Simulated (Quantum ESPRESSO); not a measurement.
# GaN: band edges against volume, part 2 of 3

How do the gap and the masses of GaN follow its volume? The cell was relaxed beforehand at this level; its volume lies 0.4 % over that of the starting entry.

Quantum ESPRESSO 7.5; DFT PBEsol, scalar-relativistic, plane waves, GBRV ultrasoft pseudopotentials.

So far, gap (eV): step 4 (band edges, V/V0 = 1) 1.91; step 6 (cell volume -2.0 %) 2.04; step 8 (cell volume +2.0 %) 1.78.

The database entry behind the starting cell differs from later determinations by our own check (about 0.3 % short, ideal inner coordinate), so it need not match the best structure at ambient conditions.

### Step 9. Cell, V/V0 = 0.96

The cell differs from the one that the last finished run ended in (a 3.202 → 3.138 Å, b 3.202 → 3.138 Å, c 5.217 → 5.112 Å).

The input, relax.in:

```
&control
   calculation = 'vc-relax'
   prefix = 'x'
   outdir = './tmp'
   pseudo_dir = './pseudo'
   tprnfor = .true.
   tstress = .true.
   forc_conv_thr = 1.5d-04
   etot_conv_thr = 1.0d-06
   nstep = 40
/
&system
   ibrav = 0
   nat = 4
   ntyp = 2
   ecutwfc = 45.0
   ecutrho = 270.0
   occupations = 'smearing'
   smearing = 'gaussian'
   degauss = 0.001
/
&electrons
   conv_thr = 1.0d-10
   mixing_beta = 0.7
   electron_maxstep = 100
/
&ions
/
&cell
   press_conv_thr = 0.1
   cell_dofree = 'shape'
/
ATOMIC_SPECIES
 Ga     69.7230  Ga.upf
 N      14.0070  N.upf
CELL_PARAMETERS angstrom
     3.137960294    0.000000000    0.000000000
    -1.568980147    2.717553331    0.000000000
     0.000000000    0.000000000    5.112348954
ATOMIC_POSITIONS crystal
 Ga     0.333333333   0.666666667  -0.000803861
 Ga     0.666666667   0.333333333   0.499196139
 N      0.333333333   0.666666667   0.375803861
 N      0.666666667   0.333333333   0.875803861
K_POINTS automatic
 9 9 4 0 0 0
```

Launch:

```bash
$ OMP_NUM_THREADS=1 mpirun -n 4 pw.x -nk 4 -in relax.in > relax.out
```

The log of the run:

```text
[banner, memory and clock lines left out]
Program PWSCF v.7.5

     Message from routine setup:
     using ibrav=0 with symmetry is DISCOURAGED, use correct ibrav instead

     G-vector sticks info

     bravais-lattice index     =            0
     lattice parameter (alat)  =       5.9299  a.u.
     unit-cell volume          =     294.2000 (a.u.)^3
     number of atoms/cell      =            4
     number of atomic types    =            2
[...]
atom    4 type  2   force =     0.00000000    0.00000000    0.00001888

     Total force =     0.000038     Total SCF correction =     0.000000

     Computing stress (Cartesian axis) and pressure

          total   stress  (Ry/bohr**3)                   (kbar)     P=       85.39
[...]
-0.00000000   0.00058009  -0.00000000           -0.00       85.33       -0.00
   0.00000000   0.00000000   0.00058114            0.00        0.00       85.49

     XML data file, charge density, pseudopotentials, collected wavefunctions
[key lines of the parts left out:]
!    total energy              =    -870.33545199 Ry
the Fermi energy is    12.7029 ev
convergence has been achieved in  14 iterations
```

It took 33 s on 4 MPI ranks of Arm Neoverse V1, shared host; peak memory 0.35 GiB; 2.2 min of CPU time.

Little changed from the start: no atom moved by 0.005 Å and no cell edge by 0.1 %.

The pressure is 8.54 GPa.

### Step 10. Band edges, V/V0 = 0.96

The input, bands.in:

```
&control
  verbosity = 'high'
   calculation = 'bands'
   prefix = 'x'
   outdir = './tmp'
   pseudo_dir = './pseudo'
/
&system
  nbnd = 34
   ibrav = 0
   nat = 4
   ntyp = 2
   ecutwfc = 45.0
   ecutrho = 270.0
   occupations = 'smearing'
   smearing = 'gaussian'
   degauss = 0.001
/
&electrons
  diago_full_acc = .true.
  diago_thr_init = 1.0d-9
   conv_thr = 1.0d-10
   mixing_beta = 0.7
   electron_maxstep = 100
/
ATOMIC_SPECIES
 Ga     69.7230  Ga.upf
 N      14.0070  N.upf
CELL_PARAMETERS angstrom
     3.137748512    0.000000000    0.000000000
    -1.568874256    2.717369922    0.000000000
     0.000000000    0.000000000    5.113039093
ATOMIC_POSITIONS crystal
 Ga     0.333333333   0.666666667  -0.000716157
 Ga     0.666666667   0.333333333   0.499283843
 N      0.333333333   0.666666667   0.375716157
 N      0.666666667   0.333333333   0.875716157
K_POINTS crystal
 106
   0.000000000  0.000000000  0.000000000 1
   0.003995105 -0.001997553  0.000000000 1
   0.000000000  0.003459863  0.000000000 1
   0.000000000  0.000000000  0.006510124 1
   0.002824966  0.001034009  0.000000000 1
   0.002824966 -0.003858976  0.000000000 1
   0.002824966 -0.001412483  0.004603353 1
   0.002824966 -0.001412483 -0.004603353 1
      [... 98 more points cut here ...]
```

Launch:

```bash
$ OMP_NUM_THREADS=1 mpirun -n 4 pw.x -nk 4 -in bands.in > bands.out
```

The log of the run:

```text
[banner, memory and clock lines left out]
Program PWSCF v.7.5

     Atomic positions and unit cell read from directory:
     ./tmp/x.save/
     Atomic positions from file used, from input discarded

     Message from routine setup:
     using ibrav=0 with symmetry is DISCOURAGED, use correct ibrav instead

     G-vector sticks info

     bravais-lattice index     =            0
     lattice parameter (alat)  =       5.9299  a.u.
     unit-cell volume          =     294.2000 (a.u.)^3
     number of atoms/cell      =            4
     number of atomic types    =            2
[...]
k = 0.0040-0.0000 0.0000 (  1511 PWs)   bands (ev):

[...]
26.1652  27.3400

          k = 0.0000 0.0040 0.0000 (  1513 PWs)   bands (ev):

[...]
26.1652  27.3400

          k =-0.0000-0.0000 0.0040 (  1515 PWs)   bands (ev):

[...]
26.1670  27.3418

     [... levels at further points cut ...]
          k = 0.0087-0.0087-0.0087 (  1513 PWs)   bands (ev):

[...]
-1.4992  -0.2596   4.0858  10.4205  10.4273  11.4710  11.5224  11.5324
    13.7259  16.0301  20.8796  21.5910  21.6059  22.4597  23.4998  23.5102
    26.1578  27.3331

     XML data file, pseudopotentials, collected wavefunctions
```

Elapsed: 12 s, on 4 MPI ranks; peak memory 0.35 GiB; 48 s of CPU time.

Principal masses from central differences at 0.008 and 0.03 1/Å; none where several bands meet, where no mass tensor could be fitted or where the gap at the point is too small for a parabola; 0.04 and 0.08 1/Å away from Γ, extrapolated to zero step, since the plane-wave count jumps with k. Band extrema:

```
      band  point  k1  k2  k3  valleys in the zone  degeneracy  E - E_VBM (eV)  direct gap there (eV)  m1 (m_e)  m2 (m_e)  m3 (m_e)  DOS mass of one valley (m_e)  conductivity mass (m_e)  non-parabolicity (1/eV)
conduction      Γ   0   0   0                    1           1           2.174                  2.174     0.176     0.196     0.196                         0.189                    0.189                        -
   valence      Γ   0   0   0                    1           2               0                  2.174         -         -         -                             -                        -                        -
```

The gap is 2.174 eV, +267 meV against the first member of the series.

### Step 11. Cell, V/V0 = 1.04

The cell differs from the one that the last finished run ended in (a 3.138 → 3.223 Å, b 3.138 → 3.223 Å, c 5.113 → 5.251 Å).

relax.in, as its differences from that of step 9:

```diff
@@ -36,5 +36,5 @@
 CELL_PARAMETERS angstrom
-     3.137960294    0.000000000    0.000000000
-    -1.568980147    2.717553331    0.000000000
-     0.000000000    0.000000000    5.112348954
+     3.222810818    0.000000000    0.000000000
+    -1.611405409    2.791036040    0.000000000
+     0.000000000    0.000000000    5.250586996
 ATOMIC_POSITIONS crystal
```

Launch:

```bash
$ OMP_NUM_THREADS=1 mpirun -n 4 pw.x -nk 4 -in relax.in > relax.out
```

The log of the run:

```text
[banner, memory and clock lines left out]
Program PWSCF v.7.5

     Message from routine setup:
     using ibrav=0 with symmetry is DISCOURAGED, use correct ibrav instead

     G-vector sticks info

     bravais-lattice index     =            0
     lattice parameter (alat)  =       6.0902  a.u.
     unit-cell volume          =     318.7166 (a.u.)^3
     number of atoms/cell      =            4
     number of atomic types    =            2
[...]
atom    4 type  2   force =    -0.00000000   -0.00000000    0.00012512

     Total force =     0.000250     Total SCF correction =     0.000001

     Computing stress (Cartesian axis) and pressure

          total   stress  (Ry/bohr**3)                   (kbar)     P=      -68.64
[...]
0.00000000  -0.00046648   0.00000000            0.00      -68.62        0.00
   0.00000000   0.00000000  -0.00046690            0.00        0.00      -68.68

     XML data file, charge density, pseudopotentials, collected wavefunctions
[key lines of the parts left out:]
!    total energy              =    -870.33741224 Ry
the Fermi energy is    10.8857 ev
convergence has been achieved in  12 iterations
```

The job ended after 24 s (4 MPI ranks; peak memory 0.35 GiB; 95 s of CPU time).

The pressure is -6.86 GPa.

### Step 12. Band edges, V/V0 = 1.04

The input, bands.in:

```
&control
  verbosity = 'high'
   calculation = 'bands'
   prefix = 'x'
   outdir = './tmp'
   pseudo_dir = './pseudo'
/
&system
  nbnd = 34
   ibrav = 0
   nat = 4
   ntyp = 2
   ecutwfc = 45.0
   ecutrho = 270.0
   occupations = 'smearing'
   smearing = 'gaussian'
   degauss = 0.001
/
&electrons
  diago_full_acc = .true.
  diago_thr_init = 1.0d-9
   conv_thr = 1.0d-10
   mixing_beta = 0.7
   electron_maxstep = 100
/
ATOMIC_SPECIES
 Ga     69.7230  Ga.upf
 N      14.0070  N.upf
CELL_PARAMETERS angstrom
     3.222744433    0.000000000    0.000000000
    -1.611372217    2.790978549    0.000000000
     0.000000000    0.000000000    5.250803310
ATOMIC_POSITIONS crystal
 Ga     0.333333333   0.666666667  -0.000829311
 Ga     0.666666667   0.333333333   0.499170689
 N      0.333333333   0.666666667   0.375829311
 N      0.666666667   0.333333333   0.875829311
K_POINTS crystal
 106
   0.000000000  0.000000000  0.000000000 1
   0.004103326 -0.002051663  0.000000000 1
   0.000000000  0.003553584  0.000000000 1
   0.000000000  0.000000000  0.006685530 1
   0.002901489  0.001062019  0.000000000 1
   0.002901489 -0.003963508  0.000000000 1
   0.002901489 -0.001450745  0.004727384 1
   0.002901489 -0.001450745 -0.004727384 1
      [... 98 more points cut here ...]
```

Launch:

```bash
$ OMP_NUM_THREADS=1 mpirun -n 4 pw.x -nk 4 -in bands.in > bands.out
```

The log of the run:

```text
[banner, memory and clock lines left out]
Program PWSCF v.7.5

     Atomic positions and unit cell read from directory:
     ./tmp/x.save/

     G-vector sticks info

     bravais-lattice index     =            0
     lattice parameter (alat)  =       6.0902  a.u.
     unit-cell volume          =     318.7166 (a.u.)^3
     number of atoms/cell      =            4
     number of atomic types    =            2
     number of electrons       =        48.00
     number of Kohn-Sham states=           34
     kinetic-energy cutoff     =      45.0000  Ry
[...]
k = 0.0041 0.0000-0.0000 (  1653 PWs)   bands (ev):

[...]
24.4111  25.5163

          k =-0.0000 0.0041-0.0000 (  1653 PWs)   bands (ev):

[...]
24.4111  25.5169

          k =-0.0000-0.0000 0.0041 (  1653 PWs)   bands (ev):

[...]
24.4126  25.5177

     [... levels at further points cut ...]
          k = 0.0089-0.0089-0.0089 (  1653 PWs)   bands (ev):

[...]
-2.8379  -1.5886   3.3009   9.1979   9.2039  10.1560  10.1966  10.2071
    11.8802  14.1881  19.1032  19.8097  19.8253  20.6093  21.5777  21.5894
    24.4043  25.5102

     XML data file, pseudopotentials, collected wavefunctions
```

It took 13 s on 4 MPI ranks; peak memory 0.35 GiB.

Principal masses from central differences at 0.008 and 0.03 1/Å; none where several bands meet, where no mass tensor could be fitted or where the gap at the point is too small for a parabola; 0.04 and 0.08 1/Å away from Γ, extrapolated to zero step, since the plane-wave count jumps with k. Band extrema:

```
      band  point  k1  k2  k3  valleys in the zone  degeneracy  E - E_VBM (eV)  direct gap there (eV)  m1 (m_e)  m2 (m_e)  m3 (m_e)  DOS mass of one valley (m_e)  conductivity mass (m_e)  non-parabolicity (1/eV)
conduction      Γ   0   0   0                    1           1           1.648                  1.648      0.14     0.155     0.155                          0.15                     0.15                        -
   valence      Γ   0   0   0                    1           2               0                  1.648         -         -         -                             -                        -                        -
```

The gap is 1.648 eV, -259 meV against the first member of the series.

### Step 13. Cell, V/V0 = 0.94

The cell differs from the one that the last finished run ended in (a 3.223 → 3.116 Å, b 3.223 → 3.116 Å, c 5.251 → 5.077 Å).

relax.in, as its differences from that of step 11:

```diff
@@ -36,5 +36,5 @@
 CELL_PARAMETERS angstrom
-     3.222810818    0.000000000    0.000000000
-    -1.611405409    2.791036040    0.000000000
-     0.000000000    0.000000000    5.250586996
+     3.116015798    0.000000000    0.000000000
+    -1.558007899    2.698548840    0.000000000
+     0.000000000    0.000000000    5.076597092
 ATOMIC_POSITIONS crystal
```

Launch:

```bash
$ OMP_NUM_THREADS=1 mpirun -n 4 pw.x -nk 4 -in relax.in > relax.out
```

The log of the run:

```text
[banner, memory and clock lines left out]
Program PWSCF v.7.5

     Message from routine setup:
     using ibrav=0 with symmetry is DISCOURAGED, use correct ibrav instead

     G-vector sticks info

     bravais-lattice index     =            0
     lattice parameter (alat)  =       5.8884  a.u.
     unit-cell volume          =     288.0708 (a.u.)^3
     number of atoms/cell      =            4
     number of atomic types    =            2
[...]
atom    4 type  2   force =    -0.00000000   -0.00000000   -0.00000725

     Total force =     0.000014     Total SCF correction =     0.000000

     Computing stress (Cartesian axis) and pressure

          total   stress  (Ry/bohr**3)                   (kbar)     P=      135.40
[...]
0.00000000   0.00092040  -0.00000000            0.00      135.40       -0.00
  -0.00000000  -0.00000000   0.00092043           -0.00       -0.00      135.40

     XML data file, charge density, pseudopotentials, collected wavefunctions
[key lines of the parts left out:]
!    total energy              =    -870.33047430 Ry
the Fermi energy is    13.1975 ev
convergence has been achieved in  13 iterations
```

The job ended after 36 s (4 MPI ranks; peak memory 0.35 GiB).

The pressure is 13.54 GPa.

### Step 14. Band edges, V/V0 = 0.94

The input, bands.in:

```
&control
  verbosity = 'high'
   calculation = 'bands'
   prefix = 'x'
   outdir = './tmp'
   pseudo_dir = './pseudo'
/
&system
  nbnd = 34
   ibrav = 0
   nat = 4
   ntyp = 2
   ecutwfc = 45.0
   ecutrho = 270.0
   occupations = 'smearing'
   smearing = 'gaussian'
   degauss = 0.001
/
&electrons
  diago_full_acc = .true.
  diago_thr_init = 1.0d-9
   conv_thr = 1.0d-10
   mixing_beta = 0.7
   electron_maxstep = 100
/
ATOMIC_SPECIES
 Ga     69.7230  Ga.upf
 N      14.0070  N.upf
CELL_PARAMETERS angstrom
     3.115620419    0.000000000    0.000000000
    -1.557810209    2.698206431    0.000000000
     0.000000000    0.000000000    5.077885637
ATOMIC_POSITIONS crystal
 Ga     0.333333333   0.666666667  -0.000671016
 Ga     0.666666667   0.333333333   0.499328984
 N      0.333333333   0.666666667   0.375671016
 N      0.666666667   0.333333333   0.875671016
K_POINTS crystal
 106
   0.000000000  0.000000000  0.000000000 1
   0.003966931 -0.001983466  0.000000000 1
   0.000000000  0.003435463  0.000000000 1
   0.000000000  0.000000000  0.006465365 1
   0.002805044  0.001026717  0.000000000 1
   0.002805044 -0.003831761  0.000000000 1
   0.002805044 -0.001402522  0.004571703 1
   0.002805044 -0.001402522 -0.004571703 1
      [... 98 more points cut here ...]
```

Launch:

```bash
$ OMP_NUM_THREADS=1 mpirun -n 4 pw.x -nk 4 -in bands.in > bands.out
```

The log of the run:

```text
[banner, memory and clock lines left out]
Program PWSCF v.7.5

     Atomic positions and unit cell read from directory:
     ./tmp/x.save/
     Atomic positions from file used, from input discarded

     Message from routine setup:
     using ibrav=0 with symmetry is DISCOURAGED, use correct ibrav instead

     G-vector sticks info

     bravais-lattice index     =            0
     lattice parameter (alat)  =       5.8884  a.u.
     unit-cell volume          =     288.0708 (a.u.)^3
     number of atoms/cell      =            4
     number of atomic types    =            2
[...]
k = 0.0040-0.0000-0.0000 (  1473 PWs)   bands (ev):

[...]
26.6456  27.8418

          k =-0.0000 0.0040-0.0000 (  1473 PWs)   bands (ev):

[...]
26.6456  27.8418

          k = 0.0000 0.0000 0.0040 (  1473 PWs)   bands (ev):

[...]
26.6475  27.8436

     [... levels at further points cut ...]
          k = 0.0086-0.0086-0.0086 (  1470 PWs)   bands (ev):

[...]
-1.1346   0.1052   4.3018  10.7607  10.7673  11.8349  11.8909  11.9005
    14.2305  16.5382  21.3642  22.0811  22.0961  22.9634  24.0268  24.0373
    26.6382  27.8347

     XML data file, pseudopotentials, collected wavefunctions
```

Run time: 12 s. Hardware: 4 MPI ranks; peak memory 0.35 GiB; 48 s of CPU time.

Principal masses from central differences at 0.008 and 0.03 1/Å; none where several bands meet, where no mass tensor could be fitted or where the gap at the point is too small for a parabola; 0.04 and 0.08 1/Å away from Γ, extrapolated to zero step, since the plane-wave count jumps with k. Band extrema:

```
      band  point  k1  k2  k3  valleys in the zone  degeneracy  E - E_VBM (eV)  direct gap there (eV)  m1 (m_e)  m2 (m_e)  m3 (m_e)  DOS mass of one valley (m_e)  conductivity mass (m_e)  non-parabolicity (1/eV)
conduction      Γ   0   0   0                    1           1           2.311                  2.311     0.186     0.207     0.207                         0.199                    0.199                        -
   valence      Γ   0   0   0                    1           2               0                  2.311         -         -         -                             -                        -                        -
```

The gap is 2.311 eV, +404 meV against the first member of the series.

### Step 15. Cell, V/V0 = 1.06

The cell differs from the one that the last finished run ended in (a 3.116 → 3.243 Å, b 3.116 → 3.243 Å, c 5.078 → 5.284 Å).

relax.in, as its differences from that of step 13:

```diff
@@ -36,5 +36,5 @@
 CELL_PARAMETERS angstrom
-     3.116015798    0.000000000    0.000000000
-    -1.558007899    2.698548840    0.000000000
-     0.000000000    0.000000000    5.076597092
+     3.243338828    0.000000000    0.000000000
+    -1.621669414    2.808813819    0.000000000
+     0.000000000    0.000000000    5.284031127
 ATOMIC_POSITIONS crystal
```

Launch:

```bash
$ OMP_NUM_THREADS=1 mpirun -n 4 pw.x -nk 4 -in relax.in > relax.out
```

The log of the run:

```text
[banner, memory and clock lines left out]
Program PWSCF v.7.5

     Message from routine setup:
     using ibrav=0 with symmetry is DISCOURAGED, use correct ibrav instead

     G-vector sticks info

     bravais-lattice index     =            0
     lattice parameter (alat)  =       6.1290  a.u.
     unit-cell volume          =     324.8458 (a.u.)^3
     number of atoms/cell      =            4
     number of atomic types    =            2
[...]
atom    4 type  2   force =     0.00000000   -0.00000000   -0.00000894

     Total force =     0.000018     Total SCF correction =     0.000000

     Computing stress (Cartesian axis) and pressure

          total   stress  (Ry/bohr**3)                   (kbar)     P=      -97.83
[...]
-0.00000000  -0.00066486  -0.00000000           -0.00      -97.80       -0.00
  -0.00000000  -0.00000000  -0.00066538           -0.00       -0.00      -97.88

     XML data file, charge density, pseudopotentials, collected wavefunctions
[key lines of the parts left out:]
!    total energy              =    -870.33428524 Ry
the Fermi energy is    10.4670 ev
convergence has been achieved in  14 iterations
```

Run time: 49 s. Hardware: 4 MPI ranks; peak memory 0.35 GiB; 3.3 min of CPU time.

The pressure is -9.78 GPa.

(Continued in part 3 of 3.)

[Launcher and loader lines and one remark on files are left out of these logs.]

[Logs are printed without paths, hosts, clocks, repeated set-up lines and the standing remarks that a program may print on its own settings, such as how far it seeks lower states.]

[Hosts, paths, dates, database ids (printed as entryN), source tags and the programs' standing remarks are cut or masked in the printed files.]
